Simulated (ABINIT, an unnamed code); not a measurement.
# KRb2InF6 (Fm-3m): G0W0 on several meshes in ABINIT, part 2 of 2

How does the mesh move the gap of KRb2InF6 (Fm-3m)?

ABINIT 10.8.3; LDA and many-body steps on it, plane waves. Known limits of the many-body steps: not at the basis limit; no spin-orbit coupling; coarse k mesh.

So far. Step 4 (2×2×2): The gap on the mesh goes from 5.27 eV to 8.93 eV, a correction of +3.67 eV. Step 5 (Empty states on the mesh, 4×4×4 mesh, 222 bands): On this mesh the gap is 5.266 eV.

### Step 7. 4×4×4

This step: G0W0 on LDA, plane waves, norm-conserving pseudopotentials.

run.abi reads:

```
acell 3*1.0 Angstrom
rprim 
  -0.000000000000 4.545515000000 4.545515000000
  4.545515000000 -0.000000000000 4.545515000000
  4.545515000000 4.545515000000 -0.000000000000
ntypat 4
znucl 19 37 49 9
natom 10
typat 1 2 2 3 4 4 4 4 4 4
xred 
  0.500000000000 0.500000000000 0.500000000000
  0.250000000000 0.250000000000 0.250000000000
  0.750000000000 0.750000000000 0.750000000000
  0.000000000000 -0.000000000000 -0.000000000000
  0.228000000000 0.228000000000 0.772000000000
  0.772000000000 0.772000000000 0.228000000000
  0.772000000000 0.228000000000 0.228000000000
  0.228000000000 0.772000000000 0.772000000000
  0.228000000000 0.772000000000 0.228000000000
  0.772000000000 0.228000000000 0.772000000000
pp_dirpath "pseudos"
pseudos "K.upf, Rb.upf, In.upf, F.upf"
ecut 36
ngkpt 4 4 4
nshiftk 1
shiftk 0 0 0
kptopt 1
chksymbreak 0
istwfk *1
occopt 1
irdwfk 1
optdriver 4
nband 202
gwcalctyp 0
ecutsigx 36
symsigma 1
nkptgw 2
kptgw 
  0.5000000000 0.0000000000 0.0000000000
  0.0000000000 0.0000000000 0.0000000000
bdgw 
  44 47
  43 48
ecuteps 5.2
irdscr 1
ppmodel 1
indata_prefix "in"
outdata_prefix "out"
tmpdata_prefix "tmp"
```

Run with:

```
$ OMP_NUM_THREADS=1 mpirun -n 8 abinit run.abi > log
```

Numbers of over 12 decimals in the logs are rounded to 6 here.

Output:

```text
.Version 10.8.3 of ABINIT. v10.8.2 released Aug 2026.

 Symmetries : space group Fm -3 m (#225); Bravais cF (face-center cubic)
[... echo of the input left out ...]
== DATASET  1 ==================================================================
-   mpi_nproc: 8, omp_nthreads: 1 (-1 if OMP is not activated)

--- !DatasetInfo
iteration_state: {dtset: 1, }
dimensions: {natom: 10, nkpt: 8, mband: 202, nsppol: 1, nspinor: 1, nspden: 1, mpw: 13116, }
cutoff_energies: {ecut:  36.0, pawecutdg:  -1.0, }
electrons: {nelect:   9.00000000E+01, charge:   0.00000000E+00, occopt:   1.00000000E+00, tsmear:   1.00000000E-02, }

 SIGMA: Calculation of the GW corrections

 Based on a program developped by R.W. Godby, V. Olevano, G. Onida, and L. Reining.
 Incorporated in ABINIT by V. Olevano, G.-M. Rignanese, and M. Torrent.
.Using double precision arithmetic ; gwpc =  8

[... cell and pseudopotentials left out ...]
--------------------------------------------------------------------------------

 ==== K-mesh for the wavefunctions ====
 Number of points in the irreducible wedge :     8
[... list of points left out ...]
 Together with 48 symmetry operations and time-reversal symmetry
 yields    64 points in the full Brillouin Zone.

 ==== Q-mesh for screening function ====
 Number of points in the irreducible wedge :     8
[... list of points left out ...]
 Together with 48 symmetry operations and time-reversal symmetry
 yields    64 points in the full Brillouin Zone.

 vcoul_init : cutoff-mode = AUXILIARY_FUNCTION
 q-points for optical limit:   1
     1)      0.000010    0.000020    0.000030
 setmesh: FFT mesh size selected  =    72x   72x   72
          total number of points  =       373248

 Number of electrons calculated from density =   90.0000; Expected =   90.0000
[...]
number of omega for Sigma on real axis              0
 max omega for Sigma on real axis  [eV]           0.00
 zcut for avoiding poles [eV]                     0.10

 EPSILON^-1 parameters (SCR file):
 dimension of the eps^-1 matrix on file            725
 dimension of the eps^-1 matrix used               725
 number of plane-waves for wavefunctions         13107
 number of bands                                   202
 number of q-points in IBZ                           8
 number of frequencies                               2
 number of real frequencies                          1
 number of imag frequencies                          1

 matrix elements of self-energy operator (all in [eV])

 Perturbative Calculation

--- !SelfEnergy_ee
iteration_state: {dtset: 1, }
kpoint     : [   0.500,    0.000,    0.000, ]
spin       : 1
KS_gap     :    6.662
QP_gap     :   10.924
Delta_QP_KS:    4.262
data: !SigmaeeData |
     Band     E0 <VxcDFT>   SigX SigC(E0)      Z dSigC/dE  Sig(E)    E-E0       E
       44  -1.439 -23.262 -30.506   5.016   0.807  -0.240 -25.059  -1.797  -3.236
       45  -1.439 -23.262 -30.506   5.016   0.807  -0.240 -25.059  -1.797  -3.236
       46   5.222 -15.623 -10.608  -2.164   0.865  -0.156 -13.157   2.466   7.688
[...]
--- !SelfEnergy_ee
iteration_state: {dtset: 1, }
kpoint     : [   0.000,    0.000,    0.000, ]
spin       : 1
KS_gap     :    5.358
QP_gap     :    9.359
Delta_QP_KS:    4.000
data: !SigmaeeData |
     Band     E0 <VxcDFT>   SigX SigC(E0)      Z dSigC/dE  Sig(E)    E-E0       E
[...]
47   7.409  -8.255  -3.404  -2.607   0.898  -0.114  -6.241   2.015   9.424
       48   7.409  -8.255  -3.404  -2.607   0.898  -0.114  -6.241   2.015   9.424

== END DATASET(S) ==============================================================
================================================================================

 -outvars: echo values of variables after computation  --------
           etotal      0.0000000000E+00
            nband         202
             nkpt           8
          spgroup         225
 [... the other variables as echoed above ...]

 Calculation completed.
```

This step gave:

```
G0W0 gap on the points computed              : 9.068 eV
starting gap on the mesh                     : 5.266 eV
k of the valence top                         : 0.5, 0, 0
k of the conduction bottom                   : 0, 0, 0
Z at the valence top                         : 0.807
Z at the conduction bottom                   : 0.883
least direct G0W0 gap on the computed points : 9.359 eV
```

Against G0W0 in ABINIT (2×2×2 mesh, 202 bands, screening to 141.5 eV, Godby-Needs plasmon pole), the gap moves by +0.134 eV.

### Step 8. The runs together

```tsv
run	mesh	bands	screening cutoff (eV)	DFT gap (eV)	gap on the mesh (eV)	direct (eV)	ε∞ used
2×2×2	2×2×2	202	141.5	5.266	8.934	9.229	2.07
4×4×4	4×4×4	202	141.5	5.266	9.068	9.359	2.06
```

### Step 9. What came out

- 2×2×2: 8.934 eV
- 4×4×4: 9.068 eV
- known limits: not at the basis limit; no spin-orbit coupling; coarse k mesh

**Reading.** 4×4×4: +0.134 eV against 2×2×2. Bands and cutoff are finite, so the gap is not at the basis limit. The miss can reach some tenths of an eV and take either sign; the mesh is an error of its own. In the G0W0 runs levels were corrected at 2 k points alone, so a gap called «on the mesh» is the least over those, and an edge elsewhere would be missed. The 2×2×2 mesh is coarse for this cell, which bears on the long-range parts of exchange and screening. The many-body steps are scalar-relativistic: spin-orbit coupling is not in them.

[Paths, hosts, dates, memory and timing lines, banners, echoed tables and standing remarks are left out of the program output.]

[Logs are printed without paths, hosts, clocks, repeated set-up lines and the standing remarks that a program may print on its own settings, such as how far it seeks lower states.]

[Runs of the session that timed out or met a known fault of the program may be left out.]

[Hosts, paths, dates, database ids (printed as entryN), source tags and the programs' standing remarks are cut or masked in the printed files.]

[G0W0 gaps are taken among the corrected bands and points alone; a level outside them can change the order at an edge.]

[Where the unnamed code stands beside ABINIT at settings called matched, ABINIT's density can come from a denser mesh and the files from another edition; pairs whose starting gaps differed by over 0.03 eV were left out, so agreement reads better than it is.]
